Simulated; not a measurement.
# GdSi2Ru2: which magnetic order is lowest

Aim: find out whether GdSi2Ru2 carries moments, and which collinear order costs least.

Program: an electronic-structure code. Level of theory: LDA with U = 4.8 eV on Gd f; plane-wave spin-polarised DFT, collinear, default PAW files, self-consistent single point. Results are calculated unless marked as measured.

The experiments to compare with:

For GdRu2Si2, ThCr2Si2-type tetragonal, forced ferromagnetic (single crystal, earlier work, 5 K), “Quantum oscillations in a centrosymmetric skyrmion-hosting magnet GdRu2Si2” (2023, arxiv:2212.12280) quotes earlier work: moment (saturation moment per Gd above 10 T) 7 μB [Rounded literature value from the introduction, equal to the free-ion Gd3+ moment; total …].

Report form: the programs' logs are mostly left out.

In doubt: couplings from runs with rigid moments are approximate, which bears on exchange couplings and what follows from them.

### 1. The starting structure

The structure is tetragonal, space group I4/mmm (No. 139). Conventional cell: a = 4.176 Å, b = 4.176 Å, c = 9.607 Å, α = 90.00°, β = 90.00°, γ = 90.00°. Gd has 8 Ru at 3.18 Å and 10 Si at 3.22 to 3.52 Å nearest. Si has 4 Ru at 2.37 Å and 1 Si at 2.57 Å and 5 Gd at 3.22 to 3.52 Å nearest. Ru has 4 Si at 2.37 Å and 4 Ru at 2.95 Å and 4 Gd at 3.18 Å nearest. Farther neighbours are not listed.

Structure file:

```cif
data_structure
_symmetry_space_group_name_H-M 'P 1'
_symmetry_Int_Tables_number 1
_cell_length_a 5.6387
_cell_length_b 5.6387
_cell_length_c 5.6387
_cell_angle_alpha 136.530
_cell_angle_beta 136.530
_cell_angle_gamma 63.162
_cell_volume 83.78
loop_
_atom_site_label
_atom_site_type_symbol
_atom_site_fract_x
_atom_site_fract_y
_atom_site_fract_z
_atom_site_occupancy
Gd1 Gd 0.00000 0.00000 0.00000 1
Si2 Si 0.36650 0.36650 0.00000 1
Si3 Si 0.63350 0.63350 0.00000 1
Ru4 Ru 0.25000 0.75000 0.50000 1
Ru5 Ru 0.75000 0.25000 0.50000 1
```

### 2. Order 1, typed as ferro +

A self-consistent run from these starting moments shows which magnetic state they lead to.

All moments start parallel, the simplest order.

The input, input.yaml:

```yaml
crystal:
  lattice:
    - [-2.0880941803, 2.0880941803, 4.8035851162]
    - [2.0880941803, -2.0880941803, 4.8035851162]
    - [2.0880941803, 2.0880941803, -4.8035851162]
  atoms:
    - { symbol: Gd, position: [0.0, 0.0, 0.0], spin: 7.0 }
    - { symbol: Si, position: [0.36649989, 0.36649989, 0.0] }
    - { symbol: Si, position: [0.63350011, 0.63350011, 0.0] }
    - { symbol: Ru, position: [0.25, 0.75, 0.5] }
    - { symbol: Ru, position: [0.75, 0.25, 0.5] }
magnetization:
  spin_polarized: true
kpoints:
  mp_grid: { grid: [16, 16, 16] }
hamiltonian:
  xc: lda
  hubbard:
    sites: [{ species: Gd, l: f, u_eff: 4.8 }]
    projectors: ortho-atomic
scf:
  occupations: { method: fermi_dirac, width: 0.15 }
  lower_state_search: "off"
checkpoint:
  write: ground.run
  compress: false
  write_wavefunctions: false
  write_every: 100000
```

Launch:

```sh
dft run input.yaml --threads 4 --pin off --max-ram 8192MiB --backend cpu --events-out ev --progress --plain --runs-dir out
```

Run time: 65 s. Hardware: 4 threads of Arm Neoverse V2, shared host; peak memory 2 GiB.

Site moment by atom:

| atom | site moment (μB) |
| --- | --- |
| Gd1 | 7.08 |
| Si2 | 0.00 |
| Si3 | 0.00 |
| Ru4 | -0.02 |
| Ru5 | -0.02 |

The run ends ferromagnetic, with moments up to 7.08 μB.

### 3. Run 2 (antiferro q=(0,0,1/2) +−)

Wavevectors q are in fractions of the reciprocal vectors of the first cell as typed.

Opposed moments come next; the k mesh has the same density, so that energies compare.

This order needs a doubled cell of 10 atoms.

input.yaml, the sections that differ from step 2:

```yaml
crystal:
  lattice:
    - [-2.0880941803, 2.0880941803, 4.8035851162]
    - [2.0880941803, -2.0880941803, 4.8035851162]
    - [4.1761883606, 4.1761883606, -9.6071702324]
  atoms:
    - { symbol: Gd, position: [0.0, 0.0, 0.0], spin: 7.0 }
    - { symbol: Gd, position: [0.0, 0.0, 0.5], spin: -7.0 }
    - { symbol: Si, position: [0.36649989, 0.36649989, 0.0] }
    - { symbol: Si, position: [0.36649989, 0.36649989, 0.5] }
    - { symbol: Si, position: [0.63350011, 0.63350011, 0.0] }
    - { symbol: Si, position: [0.63350011, 0.63350011, 0.5] }
    - { symbol: Ru, position: [0.25, 0.75, 0.25] }
    - { symbol: Ru, position: [0.25, 0.75, 0.75] }
    - { symbol: Ru, position: [0.75, 0.25, 0.25] }
    - { symbol: Ru, position: [0.75, 0.25, 0.75] }
kpoints:
  mp_grid: { grid: [16, 16, 8] }
# magnetization, hamiltonian, scf, checkpoint: as in step 2
```

It took 2.9 min on 4 threads; peak memory 5.8 GiB; 12 min of CPU time.

Site moment by atom:

| atom | site moment (μB) |
| --- | --- |
| Gd1 | 7.07 |
| Gd2 | -7.07 |
| Si3 | 0.00 |
| Si4 | 0.00 |
| Si5 | 0.00 |
| Si6 | 0.00 |
| Ru7 | 0.00 |
| Ru8 | 0.00 |
| Ru9 | 0.00 |
| Ru10 | 0.00 |

The run ends antiferromagnetic, with moments up to 7.07 μB, 0.683 meV an atom above the first run in free energy.

### 4. Start 3: antiferro q=(1/2,1/2,1/2) +−

The density is converged from the given moments; the state reached depends on that start.

The cell is doubled to 10 atoms to hold this order.

This run holds the same structure in another cell (a 5.639 → 11.277 Å, b 5.639 → 9.607 Å, c 11.277 → 4.176 Å, α 136.5 → 90.0°, β 136.5 → 68.3°, γ 63.2 → 31.6°).

input.yaml, the sections that differ from step 3:

```yaml
crystal:
  lattice:
    - [-4.1761883606, 4.1761883606, 9.6071702324]
    - [0.0, 0.0, 9.6071702324]
    - [0.0, 4.1761883606, 0.0]
  atoms:
    - { symbol: Gd, position: [0.0, 0.0, 0.0], spin: 7.0 }
    - { symbol: Gd, position: [0.5, 0.0, 0.0], spin: -7.0 }
    - { symbol: Si, position: [0.0, 0.36649989, 0.0] }
    - { symbol: Si, position: [0.5, 0.36649989, 0.0] }
    - { symbol: Si, position: [0.0, 0.63350011, 0.0] }
    - { symbol: Si, position: [0.5, 0.63350011, 0.0] }
    - { symbol: Ru, position: [0.5, 0.75, 0.5] }
    - { symbol: Ru, position: [0.0, 0.75, 0.5] }
    - { symbol: Ru, position: [0.0, 0.25, 0.5] }
    - { symbol: Ru, position: [0.5, 0.25, 0.5] }
kpoints:
  mp_grid: { grid: [8, 16, 16] }
# magnetization, hamiltonian, scf, checkpoint: as in step 3
```

Run time: 2 min. Hardware: 4 threads; peak memory 3.8 GiB.

Site moment by atom:

| atom | site moment (μB) |
| --- | --- |
| Gd1 | 7.06 |
| Gd2 | -7.06 |
| Si3 | 0.01 |
| Si4 | -0.01 |
| Si5 | 0.01 |
| Si6 | -0.01 |
| Ru7 | 0.00 |
| Ru8 | 0.00 |
| Ru9 | 0.00 |
| Ru10 | 0.00 |

The run ends antiferromagnetic, with moments up to 7.06 μB, 1.27 meV an atom above the first run in free energy.

### 5. Order 4, typed as antiferro q=(0,1/2,0) +−

This order needs a doubled cell of 10 atoms.

This run holds the same structure in another cell (a 11.277 → 5.639 Å, b 9.607 → 11.277 Å, c 4.176 → 5.639 Å, α 90.0 → 136.5°, β 68.3 → 136.5°, γ 31.6 → 63.2°).

input.yaml, the sections that differ from step 4:

```yaml
crystal:
  lattice:
    - [-2.0880941803, 2.0880941803, 4.8035851162]
    - [4.1761883606, -4.1761883606, 9.6071702324]
    - [2.0880941803, 2.0880941803, -4.8035851162]
  atoms:
    - { symbol: Gd, position: [0.0, 0.0, 0.0], spin: 7.0 }
    - { symbol: Gd, position: [0.0, 0.5, 0.0], spin: -7.0 }
    - { symbol: Si, position: [0.36649989, 0.183249945, 0.0] }
    - { symbol: Si, position: [0.36649989, 0.683249945, 0.0] }
    - { symbol: Si, position: [0.63350011, 0.316750055, 0.0] }
    - { symbol: Si, position: [0.63350011, 0.816750055, 0.0] }
    - { symbol: Ru, position: [0.25, 0.375, 0.5] }
    - { symbol: Ru, position: [0.25, 0.875, 0.5] }
    - { symbol: Ru, position: [0.75, 0.125, 0.5] }
    - { symbol: Ru, position: [0.75, 0.625, 0.5] }
kpoints:
  mp_grid: { grid: [16, 8, 16] }
# magnetization, hamiltonian, scf, checkpoint: as in step 4
```

The job ended after 5 min (4 threads; peak memory 7.6 GiB).

The run was cut off at the time limit after its SCF loop had closed; no result of it is taken.

### 6. Ranking

Lowest of the starts tried; no proof of the ground state. Ranking, by row:

| typed order | final state | order kept | energy over the lowest (meV an atom) | energy (meV a magnetic atom) | largest moment (μB) | net moment (μB a cell) | atoms |
| --- | --- | --- | --- | --- | --- | --- | --- |
| ferro + | ferromagnetic | yes | 0 | 0 | 7.082 | 7.166 | 5 |
| antiferro q=(0,0,1/2) +- | antiferromagnetic | yes | 0.683 | 3.417 | 7.069 | 0 | 10 |
| antiferro q=(1/2,1/2,1/2) +- | antiferromagnetic | yes | 1.272 | 6.36 | 7.059 | 0 | 10 |

### 7. Do the couplings give these energies?

Couplings from a run on the lowest state (rigid moments), the nearest shells, then any above a tenth of the largest J:

| pair | distance (Å) | mean J (meV) | range within the shell (meV) |
| --- | --- | --- | --- |
| Gd–Gd | 4.18 | 0.0226 | 0 |
| Gd–Gd | 5.64 | 0.381 | 0 |
| Gd–Gd | 5.91 | -0.0338 | 0 |
| Gd–Gd | 8.17 | 0.0195 | 0 |
| Gd–Gd | 8.35 | 8.8e-4 | 0 |
| Gd–Gd | 9.34 | -0.00822 | 0 |
| Gd–Gd | 9.61 | 0.0369 | 0 |
| Gd–Gd | 10.08 | -0.00888 | 0 |

With E = −Σ J e·e over ordered pairs, summed pair by pair out to 11.68 Å, the orders cost (meV a magnetic atom):

| typed order | self-consistent | from the couplings |
| --- | --- | --- |
| ferro + | 0.0 | 0.0 |
| antiferro q=(0,0,1/2) +- | 3.4 | 3.3 |
| antiferro q=(1/2,1/2,1/2) +- | 6.4 | 6.3 |

### 8. Summary of results

* lowest state found: ferromagnetic (typed ferro +)
* largest site moment in that state: 7.08 μB
* net moment a cell in that state: 7.17 μB
* next state: antiferromagnetic, 3.42 meV a magnetic atom higher

What this shows: Of the runs that finished, the ferromagnetic state from the start «ferro +» lies lowest, with moments up to 7.08 μB, 3.4 meV a magnetic atom below the next, an antiferromagnetic state. The moments on Gd change by no more than 1 % between the orders, so they keep their size. A coupling run on the lowest state with moments reads a negative rotation (-0.20 meV a cell at q = (0.06, -0.06, 0.11) of its cell, a point of a coarse mesh), so another order, collinear or not, may lie lower; for orders in the ranking the self-consistent energies outweigh this reading. The couplings rank the orders as the self-consistent runs do; the largest miss is 0.154 meV, on an order at 3.42 meV. Not in the ranking, since the run did not finish: «antiferro q=(0,1/2,0) +−». These are free energies at a smearing of 0.15 eV; extrapolated to zero width the step to the next state is 4.70 meV a magnetic atom.

What this leaves open: Only free energies at a smearing of 0.15 eV are compared; with states at the Fermi level the differences shift at zero width. Only 3 distinct collinear end states were compared; further patterns, canted and longer-period orders are not in the ranking. Computed site moments are spin alone, and a bulk measurement is set against the net moment of the parallel state; measured ones hold the orbital part as well. The cell is a computed entry of a database, at its computed volume; whether it is the phase that this substance takes at low temperature was not checked, so the results belong to this structure alone. The program's own search for lower states was off in the run that this rests on. The 4f shell is half filled, so it carries no orbital moment to first order.

Computed beside measured:

```
                                     quantity  measured  LDA with U = 4.8 eV on Gd f
moment (net of the parallel state, a Gd) (μB)         7                7.17 (+2.4 %)
```

Measured values from arxiv:2212.12280 (2023).

**Verdict.** The moment is off by +2.4 %. No cell relaxation is part of this session.

[Logs and program files are shortened in this print: banners, set-up blocks, solver, clock and traceback lines can be left out without a mark of their own.]

[Logs are printed without paths, hosts, clocks, repeated set-up lines and the standing remarks that a program may print on its own settings, such as how far it seeks lower states.]

[Hosts, paths, dates, database ids (printed as entryN), source tags and the programs' standing remarks are cut or masked in the printed files.]

[Where a cell is said to come from a database of computed structures, the database is the Materials Project.]
